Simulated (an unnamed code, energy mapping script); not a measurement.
# MnS2 monolayer: exchange couplings from total energies (0.1 holes a magnetic atom), part 2 of 2

Aim: the exchange couplings of MnS2 monolayer from the energies of a few collinear orders, and the ordering temperature that they give.

PBE with U = 3.4 eV on Mn d, ortho-atomic projectors; plane waves, U on orthogonalised atomic orbitals unless named otherwise, collinear spin, no spin–orbit coupling.

So far. Step 4 (Order 2: compensated +−, cell A of 6 atoms): The run ends antiferromagnetic, 83.50 meV a magnetic atom above the parallel order of its cell (energies taken at zero occupation width, not the printed F). Step 5 (Run 3 (parallel; cell B, 9 atoms)): The run ends ferromagnetic. For each magnetic atom its energy differs from the parallel run of the first cell by -1.13 meV, an error that one common reference would have brought in.

## 6. Uncompensated ++− start in cell B (9 atoms)

This order reverses 4 of the 6 neighbours at 3.36 Å, 0 of the 6 neighbours at 5.82 Å and 4 of the 6 neighbours at 6.72 Å, counted for an average magnetic atom.

The input, input.yaml:

```yaml
crystal:
  lattice:
    - [0.0, 5.82342824, 0.0]
    - [-5.043236793, 8.73514236, 0.0]
    - [0.0, 0.0, 17.614128]
  atoms:
    - { symbol: Mn, position: [0.0, 0.0, 0.5], spin: 4.5 }
    - { symbol: Mn, position: [0.0, 0.333333333, 0.5], spin: 4.5 }
    - { symbol: Mn, position: [0.0, 0.666666667, 0.5], spin: -4.5 }
    - { symbol: S, position: [0.333333333, 0.0, 0.574205] }
    - { symbol: S, position: [0.333333333, 0.333333334, 0.574205] }
    - { symbol: S, position: [0.333333333, 0.666666667, 0.574205] }
    - { symbol: S, position: [0.666666667, 0.666666666, 0.425795] }
    - { symbol: S, position: [0.666666667, 0.0, 0.425795] }
    - { symbol: S, position: [0.666666667, 0.333333333, 0.425795] }
magnetization:
  spin_polarized: true
total_charge: 0.3
kpoints:
  mp_grid: { grid: [12, 12, 1] }
hamiltonian:
  xc: pbe
  hubbard:
    sites:
      - { species: Mn, l: d, u_eff: 3.4 }
      - { site: 0, l: d, u_eff: 3.4, starting_ns: [{ spin: up, occupation_matrix: mn1_major }, { spin: down, occupation_matrix: mn1_minor }] }
      - { site: 1, l: d, u_eff: 3.4, starting_ns: [{ spin: up, occupation_matrix: mn1_major }, { spin: down, occupation_matrix: mn1_minor }] }
      - { site: 2, l: d, u_eff: 3.4, starting_ns: [{ spin: up, occupation_matrix: mn1_minor }, { spin: down, occupation_matrix: mn1_major }] }
    projectors: ortho-atomic
    occupation_matrices:
      mn1_major:
        matrix:
          - [0.991, 0.0, 0.0, 0.0, 0.0]
          - [0.0, 0.837, 0.0, 0.0, -0.107]
          - [0.0, 0.0, 0.837, -0.107, 0.0]
          - [0.0, 0.0, -0.107, 0.918, 0.0]
          - [0.0, -0.107, 0.0, 0.0, 0.918]
      mn1_minor:
        matrix:
          - [0.071, 0.0, 0.0, 0.0, 0.0]
          - [0.0, 0.275, 0.0, 0.0, 0.14]
          - [0.0, 0.0, 0.275, 0.14, 0.0]
          - [0.0, 0.0, 0.14, 0.179, 0.0]
          - [0.0, 0.14, 0.0, 0.0, 0.179]
scf:
  occupations: { method: fermi_dirac, width: 0.07 }
output:
  eigenvalues: true
```

Launch:

```bash
$ dft run input.yaml --threads 4 --pin off --max-ram 8192MiB --backend cpu --events-out ev --progress --plain --runs-dir out
```

Numbers of over 12 decimals in the logs are rounded to 6 here.

The program printed:

```text
[...]
Crystal: 9 atoms, lattice volume = 517.308 Å³
Basis set: ecut = 420 eV, 10127 PW (Γ)
Bands: 57, of which v1, the nominal top of the filled ones, is band 40 counted from 1 (39 counted from 0)
Symmetry: 12 space group operations
[...]
k-points: 19 of 144
[...]
Starting moments: Σ|m| = 13.5 μB on 3 of 9 sites
[...]
k-point 1 ↑: bands = [... 36 lower, -4.8850, -4.8828, -4.7351, -3.5690, -2.6929, -2.5891, -1.9157, -1.8781, ... 13 higher]
  k-point 2 ↑: bands = [... 36 lower, -4.8858, -4.7385, -4.4683, -3.4504, -3.0745, -2.7463, -2.0148, -1.8816, ... 13 higher]
  k-point 18 ↓: bands = [... 36 lower, -3.8264, -3.8264, -3.7790, -1.7898, -1.7898, -0.7507, -0.3619, -0.3619, ... 13 higher]
Occupation matrices written to <dir>
[key lines of the parts left out:]
SCF converged after 17 iterations
Magnetization: 2.8992 μB (41.7996 up, 38.9004 down)
Free energy (F): -17107.033697 eV
Fermi energy:    -2.819719 eV
```

Elapsed: 34 s, on 4 threads of Arm Neoverse V2, shared host; peak memory 1.9 GiB.

The run ends ferrimagnetic, 64.68 meV a magnetic atom above the parallel order of its cell (energies taken at zero occupation width, not the printed F).

## 7. Run 5 (parallel; cell C, 9 atoms)

The parallel order again, as the reference for this cell.

This run holds the same structure in another cell (a 5.823 → 3.362 Å, γ 30.0 → 120.0°).

The input, input.yaml:

```yaml
crystal:
  lattice:
    - [3.362157862, 0.0, 0.0]
    - [-5.043236793, 8.73514236, 0.0]
    - [0.0, 0.0, 17.614128]
  atoms:
    - { symbol: Mn, position: [0.0, 0.0, 0.5], spin: 4.5 }
    - { symbol: Mn, position: [0.0, 0.333333333, 0.5], spin: 4.5 }
    - { symbol: Mn, position: [0.0, 0.666666667, 0.5], spin: 4.5 }
    - { symbol: S, position: [0.333333333, 0.222222222, 0.574205] }
    - { symbol: S, position: [0.333333333, 0.555555556, 0.574205] }
    - { symbol: S, position: [0.333333333, 0.888888889, 0.574205] }
    - { symbol: S, position: [0.666666667, 0.111111111, 0.425795] }
    - { symbol: S, position: [0.666666667, 0.444444444, 0.425795] }
    - { symbol: S, position: [0.666666667, 0.777777778, 0.425795] }
magnetization:
  spin_polarized: true
total_charge: 0.3
kpoints:
  mp_grid: { grid: [12, 4, 1] }
hamiltonian:
  xc: pbe
  hubbard:
    sites:
      - { species: Mn, l: d, u_eff: 3.4 }
      - { site: 0, l: d, u_eff: 3.4, starting_ns: [{ spin: up, occupation_matrix: mn1_major }, { spin: down, occupation_matrix: mn1_minor }] }
      - { site: 1, l: d, u_eff: 3.4, starting_ns: [{ spin: up, occupation_matrix: mn1_major }, { spin: down, occupation_matrix: mn1_minor }] }
      - { site: 2, l: d, u_eff: 3.4, starting_ns: [{ spin: up, occupation_matrix: mn1_major }, { spin: down, occupation_matrix: mn1_minor }] }
    projectors: ortho-atomic
    occupation_matrices:
      mn1_major:
        matrix:
          - [0.991, 0.0, 0.0, 0.0, 0.0]
          - [0.0, 0.837, 0.0, 0.0, -0.107]
          - [0.0, 0.0, 0.837, -0.107, 0.0]
          - [0.0, 0.0, -0.107, 0.918, 0.0]
          - [0.0, -0.107, 0.0, 0.0, 0.918]
      mn1_minor:
        matrix:
          - [0.071, 0.0, 0.0, 0.0, 0.0]
          - [0.0, 0.275, 0.0, 0.0, 0.14]
          - [0.0, 0.0, 0.275, 0.14, 0.0]
          - [0.0, 0.0, 0.14, 0.179, 0.0]
          - [0.0, 0.14, 0.0, 0.0, 0.179]
scf:
  occupations: { method: fermi_dirac, width: 0.07 }
output:
  eigenvalues: true
```

The program printed:

```text
[...]
Crystal: 9 atoms, lattice volume = 517.308 Å³
Basis set: ecut = 420 eV, 10135 PW (Γ)
Bands: 57, of which v1, the nominal top of the filled ones, is band 40 counted from 1 (39 counted from 0)
Symmetry: 12 space group operations
[...]
k-points: 17 of 48
[...]
Starting moments: Σ|m| = 13.5 μB on 3 of 9 sites
[...]
k-point 1 ↑: bands = [... 36 lower, -5.1052, -4.2810, -4.2734, -4.1741, -3.3862, -3.3737, -3.2304, -2.7576, ... 13 higher]
  k-point 2 ↑: bands = [... 36 lower, -5.2619, -4.4194, -4.3568, -3.5401, -3.5401, -3.1271, -3.1271, -2.7843, ... 13 higher]
  k-point 16 ↓: bands = [... 36 lower, -1.0039, -1.0039, -0.5215, -0.3365, -0.3071, -0.3071, 0.0001, 0.1008, ... 13 higher]
Occupation matrices written to <dir>
[key lines of the parts left out:]
SCF converged after 15 iterations
Magnetization: 8.7536 μB (44.7268 up, 35.9732 down)
Free energy (F): -17107.225028 eV
Fermi energy:    -2.719354 eV
```

Wall time 25 s (4 threads); peak memory 1.6 GiB; 98 s of CPU time.

The run ends ferromagnetic. For each magnetic atom its energy differs from the parallel run of the first cell by 0.00 meV, an error that one common reference would have brought in.

## 8. Order 6: uncompensated ++−, cell C of 9 atoms

This order reverses 2.67 of the 6 neighbours at 3.36 Å, 4 of the 6 neighbours at 5.82 Å and 2.67 of the 6 neighbours at 6.72 Å, counted for an average magnetic atom.

input.yaml, as its differences from that of step 7:

```diff
@@ -8,3 +8,3 @@
     - { symbol: Mn, position: [0.0, 0.333333333, 0.5], spin: 4.5 }
-    - { symbol: Mn, position: [0.0, 0.666666667, 0.5], spin: 4.5 }
+    - { symbol: Mn, position: [0.0, 0.666666667, 0.5], spin: -4.5 }
     - { symbol: S, position: [0.333333333, 0.222222222, 0.574205] }
@@ -27,3 +27,3 @@
       - { site: 1, l: d, u_eff: 3.4, starting_ns: [{ spin: up, occupation_matrix: mn1_major }, { spin: down, occupation_matrix: mn1_minor }] }
-      - { site: 2, l: d, u_eff: 3.4, starting_ns: [{ spin: up, occupation_matrix: mn1_major }, { spin: down, occupation_matrix: mn1_minor }] }
+      - { site: 2, l: d, u_eff: 3.4, starting_ns: [{ spin: up, occupation_matrix: mn1_minor }, { spin: down, occupation_matrix: mn1_major }] }
     projectors: ortho-atomic
```

The program printed:

```text
[...]
Crystal: 9 atoms, lattice volume = 517.308 Å³
Basis set: ecut = 420 eV, 10135 PW (Γ)
Bands: 57, of which v1, the nominal top of the filled ones, is band 40 counted from 1 (39 counted from 0)
Symmetry: 4 space group operations
[...]
k-points: 17 of 48
[...]
Starting moments: Σ|m| = 13.5 μB on 3 of 9 sites
[...]
k-point 1 ↑: bands = [... 36 lower, -4.2617, -3.4797, -3.4668, -3.4033, -2.9362, -2.6706, -1.8789, -1.3364, ... 13 higher]
  k-point 2 ↑: bands = [... 36 lower, -4.0160, -3.6560, -3.2659, -3.1794, -3.1463, -2.9167, -1.8894, -1.5774, ... 13 higher]
  k-point 16 ↓: bands = [... 36 lower, -4.5110, -4.3373, -4.2160, -1.7747, -1.6645, -0.7409, -0.4477, -0.4394, ... 13 higher]
Occupation matrices written to <dir>
[key lines of the parts left out:]
SCF converged after 19 iterations
Magnetization: 2.9146 μB (41.8073 up, 38.8927 down)
Free energy (F): -17107.075914 eV
Fermi energy:    -2.814620 eV
```

Run time: 29 s. Hardware: 4 threads; peak memory 1.7 GiB; 1.9 min of CPU time.

The run ends ferrimagnetic, 49.45 meV a magnetic atom above the parallel order of its cell (energies taken at zero occupation width, not the printed F).

## 9. Run 7 (parallel; cell D, 12 atoms)

A new cell needs its own zero of energy.

The input, input.yaml:

```yaml
crystal:
  lattice:
    - [3.362157862, 0.0, 0.0]
    - [-6.724315724, 11.64685648, 0.0]
    - [0.0, 0.0, 17.614128]
  atoms:
    - { symbol: Mn, position: [0.0, 0.0, 0.5], spin: 4.5 }
    - { symbol: Mn, position: [0.0, 0.25, 0.5], spin: 4.5 }
    - { symbol: Mn, position: [0.0, 0.5, 0.5], spin: 4.5 }
    - { symbol: Mn, position: [0.0, 0.75, 0.5], spin: 4.5 }
    - { symbol: S, position: [0.333333333, 0.166666667, 0.574205] }
    - { symbol: S, position: [0.333333333, 0.416666667, 0.574205] }
    - { symbol: S, position: [0.333333333, 0.666666667, 0.574205] }
    - { symbol: S, position: [0.333333333, 0.916666667, 0.574205] }
    - { symbol: S, position: [0.666666667, 0.083333333, 0.425795] }
    - { symbol: S, position: [0.666666667, 0.333333333, 0.425795] }
    - { symbol: S, position: [0.666666667, 0.583333333, 0.425795] }
    - { symbol: S, position: [0.666666667, 0.833333333, 0.425795] }
magnetization:
  spin_polarized: true
total_charge: 0.4
kpoints:
  mp_grid: { grid: [12, 3, 1] }
hamiltonian:
  xc: pbe
  hubbard:
    sites:
      - { species: Mn, l: d, u_eff: 3.4 }
      - { site: 0, l: d, u_eff: 3.4, starting_ns: [{ spin: up, occupation_matrix: mn1_major }, { spin: down, occupation_matrix: mn1_minor }] }
      - { site: 1, l: d, u_eff: 3.4, starting_ns: [{ spin: up, occupation_matrix: mn1_major }, { spin: down, occupation_matrix: mn1_minor }] }
      - { site: 2, l: d, u_eff: 3.4, starting_ns: [{ spin: up, occupation_matrix: mn1_major }, { spin: down, occupation_matrix: mn1_minor }] }
      - { site: 3, l: d, u_eff: 3.4, starting_ns: [{ spin: up, occupation_matrix: mn1_major }, { spin: down, occupation_matrix: mn1_minor }] }
    projectors: ortho-atomic
    occupation_matrices:
      mn1_major:
        matrix:
          - [0.991, 0.0, 0.0, 0.0, 0.0]
          - [0.0, 0.837, 0.0, 0.0, -0.107]
          - [0.0, 0.0, 0.837, -0.107, 0.0]
          - [0.0, 0.0, -0.107, 0.918, 0.0]
          - [0.0, -0.107, 0.0, 0.0, 0.918]
      mn1_minor:
        matrix:
          - [0.071, 0.0, 0.0, 0.0, 0.0]
          - [0.0, 0.275, 0.0, 0.0, 0.14]
          - [0.0, 0.0, 0.275, 0.14, 0.0]
          - [0.0, 0.0, 0.14, 0.179, 0.0]
          - [0.0, 0.14, 0.0, 0.0, 0.179]
scf:
  occupations: { method: fermi_dirac, width: 0.07 }
output:
  eigenvalues: true
```

The program printed:

```text
[...]
Crystal: 12 atoms, lattice volume = 689.744 Å³
Basis set: ecut = 420 eV, 13507 PW (Γ)
Bands: 76, of which v1, the nominal top of the filled ones, is band 54 counted from 1 (53 counted from 0)
Symmetry: 16 space group operations
[...]
k-points: 14 of 36
[...]
Starting moments: Σ|m| = 18 μB on 4 of 12 sites
[...]
k-point 1 ↑: bands = [... 50 lower, -4.2734, -4.1742, -3.9155, -3.7400, -3.5401, -3.3862, -3.1271, -2.7843, ... 18 higher]
  k-point 2 ↑: bands = [... 50 lower, -4.4826, -4.2953, -3.9513, -3.9280, -3.3896, -3.3890, -3.3862, -3.0785, ... 18 higher]
  k-point 13 ↓: bands = [... 50 lower, -0.6088, -0.6088, -0.4306, -0.4306, -0.3072, -0.3072, 0.0770, 0.0770, ... 18 higher]
Occupation matrices written to <dir>
[key lines of the parts left out:]
SCF converged after 15 iterations
Magnetization: 11.6714 μB (59.6357 up, 47.9643 down)
Free energy (F): -22809.633380 eV
Fermi energy:    -2.719376 eV
```

It took 28 s on 4 threads; peak memory 2.3 GiB.

The run ends ferromagnetic. For each magnetic atom its energy differs from the parallel run of the first cell by 0.00 meV, an error that one common reference would have brought in.

## 10. Order 8: compensated ++−−, cell D of 12 atoms

This order reverses 2 of the 6 neighbours at 3.36 Å, 4 of the 6 neighbours at 5.82 Å and 4 of the 6 neighbours at 6.72 Å, counted for an average magnetic atom.

input.yaml, as its differences from that of step 9:

```diff
@@ -8,4 +8,4 @@
     - { symbol: Mn, position: [0.0, 0.25, 0.5], spin: 4.5 }
-    - { symbol: Mn, position: [0.0, 0.5, 0.5], spin: 4.5 }
-    - { symbol: Mn, position: [0.0, 0.75, 0.5], spin: 4.5 }
+    - { symbol: Mn, position: [0.0, 0.5, 0.5], spin: -4.5 }
+    - { symbol: Mn, position: [0.0, 0.75, 0.5], spin: -4.5 }
     - { symbol: S, position: [0.333333333, 0.166666667, 0.574205] }
@@ -30,4 +30,4 @@
       - { site: 1, l: d, u_eff: 3.4, starting_ns: [{ spin: up, occupation_matrix: mn1_major }, { spin: down, occupation_matrix: mn1_minor }] }
-      - { site: 2, l: d, u_eff: 3.4, starting_ns: [{ spin: up, occupation_matrix: mn1_major }, { spin: down, occupation_matrix: mn1_minor }] }
-      - { site: 3, l: d, u_eff: 3.4, starting_ns: [{ spin: up, occupation_matrix: mn1_major }, { spin: down, occupation_matrix: mn1_minor }] }
+      - { site: 2, l: d, u_eff: 3.4, starting_ns: [{ spin: up, occupation_matrix: mn1_minor }, { spin: down, occupation_matrix: mn1_major }] }
+      - { site: 3, l: d, u_eff: 3.4, starting_ns: [{ spin: up, occupation_matrix: mn1_minor }, { spin: down, occupation_matrix: mn1_major }] }
     projectors: ortho-atomic
```

The program printed:

```text
[...]
Crystal: 12 atoms, lattice volume = 689.744 Å³
Basis set: ecut = 420 eV, 13507 PW (Γ)
Bands: 76, of which v1, the nominal top of the filled ones, is band 54 counted from 1 (53 counted from 0)
Symmetry: 4 space group operations
[...]
k-points: 14 of 36
[...]
Starting moments: Σ|m| = 18 μB on 4 of 12 sites
[...]
k-point 1 ↑: bands = [... 50 lower, -3.2371, -3.1180, -3.0060, -2.7310, -1.6593, -1.5203, -1.2123, -1.1143, ... 18 higher]
  k-point 2 ↑: bands = [... 50 lower, -3.4757, -3.2399, -3.0055, -2.7214, -1.6595, -1.5084, -1.4202, -1.3379, ... 18 higher]
  k-point 13 ↓: bands = [... 50 lower, -4.4244, -4.4244, -4.2041, -4.2041, -1.7309, -1.7309, -1.5014, -1.5014, ... 18 higher]
Occupation matrices written to <dir>
[key lines of the parts left out:]
SCF converged after 17 iterations
Magnetization: 0.0000 μB (53.8000 up, 53.8000 down)
Free energy (F): -22809.496977 eV
Fermi energy:    -2.805290 eV
```

Run time: 31 s. Hardware: 4 threads; peak memory 2.4 GiB.

The run ends antiferromagnetic, 33.64 meV a magnetic atom above the parallel order of its cell (energies taken at zero occupation width, not the printed F).

## 11. The fit

Each energy difference is a sum of couplings weighted by the pairs that the order reverses. A few near shells are fitted to the differences by least squares. Energies are those extrapolated to zero occupation width, not the free energies F.

The orders that converged (zero: parallel moments in the same cell):

```
                      order  atoms  energy (meV a magnetic atom)  moments (μB)  moments kept as typed  opposed neighbours at 3.36, 5.82, 6.72 Å
         parallel in cell A      6                          0.00          3.28                    yes                                   0, 0, 0
   compensated +− in cell A      6                         83.50          3.17                    yes                                   4, 4, 0
         parallel in cell B      9                          0.00          3.28                    yes                                   0, 0, 0
uncompensated ++− in cell B      9                         64.68  3.13 to 3.21                    yes                                   4, 0, 4
         parallel in cell C      9                          0.00          3.28                    yes                                   0, 0, 0
uncompensated ++− in cell C      9                         49.45  3.17 to 3.23                    yes                             2.67, 4, 2.67
         parallel in cell D     12                          0.00          3.28                    yes                                   0, 0, 0
 compensated ++−− in cell D     12                         33.64          3.22                    yes                                   2, 4, 4
```

Couplings from the energies, with E = −Σ J e·e over ordered pairs:

```csv
pair,distance (Å),neighbours,J (meV)
Mn–Mn,3.36,6,9.56
Mn–Mn,5.82,6,0.856
Mn–Mn,6.72,6,-1.47
```

Adding the shell at 8.90 Å gives 9.3, 0.79, -1.6 and 0.15 meV and a mean-field temperature of 412 K, an exact solve that tests nothing.

Limits of this fit: couplings between layers, chains or clusters are absent from the fit or under 2 % of the largest, so temperatures below mark short-range order.

In mean field these couplings order at 415 K.

## 12. Finite temperature

Mean field ignores fluctuations and overstates the ordering temperature, so the model is also sampled. The heat capacity peaks where order sets in.

Classical unit spins with these couplings on 30×30×1 copies of a cell that holds the lowest order (900 spins), heat-bath sweeps, cooled from random directions, 1004 sweeps to settle and 3014 measured at each temperature, averaged over 4 runs.

| T (K) | heat capacity (k_B a spin) |
| --- | --- |
| 49.8 | 1.04 |
| 85.2 | 1.11 |
| 138 | 1.20 |
| 174 | 1.38 |
| 209 | 1.67 |
| 262 | 1.34 |
| 297 | 1.11 |
| 333 | 0.82 |
| 368 | 0.66 |
| 421 | 0.48 |
| 457 | 0.41 |

The smoothed heat capacity has a broad peak at 210 K. An isotropic layer has no long-range order above 0 K, so no order parameter is shown.

## 13. Comparison

The first set of orders, under PBE+U (3.4 eV), undoped, took 13 min of CPU time summed over its finished orders (seed run apart), these 13 min.

| quantity | this set | first set |
| --- | --- | --- |
| J at 3.36 Å, meV | 9.56 | 8.33 |
| J at 5.82 Å, meV | 0.856 | 0.695 |
| J at 6.72 Å, meV | -1.47 | -1.81 |
| ordering temperature, mean field, K | 415 | 335 |
| heat-capacity peak, Monte Carlo, K | 210 | 155 |

The coupling that led in the first set goes from 8.33 to 9.56 meV.

## 14. Summary of results

```
lowest order tried                    : parallel
largest fitted value, Mn–Mn at 3.36 Å : 9.56 meV
ordering temperature, mean field      : 415 K
heat-capacity peak, Monte Carlo       : 210 K
```

What this shows: Of the orders tried, MnS2 monolayer (0.1 holes a magnetic atom) prefers parallel moments under PBE+U (3.4 eV). The largest fitted coupling is the Mn–Mn pair at 3.36 Å, ferromagnetic at 9.6 meV, across a ligand at about 92°. With 4 differences for 3 couplings the fit misses by 0.52 meV at most, a small part of the spread. In the fitted orders moments change by up to 4.8 % against the parallel run of the same cell, so their size stays put. Every order is gapless on its mesh at this level. In a metal exchange reaches farther, and a short model of fixed moments is less apt; where the compound is in fact an insulator, these couplings come from a wrongly metallic state. The fitted couplings above 2 % of the largest link the moments within layers only, where isotropic couplings give no order above 0 K. The peak at 210 K marks where short-range order sets in on this finite lattice; real ordering needs anisotropy. Doping by a uniform background in a small cell leaves no room for polarons or dopant disorder, and added carriers make exchange long-ranged, which a few shells describe poorly.

[Logs and program files are shortened in this print: banners, set-up blocks, solver, clock and traceback lines can be left out without a mark of their own.]

[Logs are printed without paths, hosts, clocks, repeated set-up lines and the standing remarks that a program may print on its own settings, such as how far it seeks lower states.]

[Hosts, paths, dates, database ids (printed as entryN), source tags and the programs' standing remarks are cut or masked in the printed files.]

[Where a cell is said to come from a database of computed structures, the database is the Materials Project.]
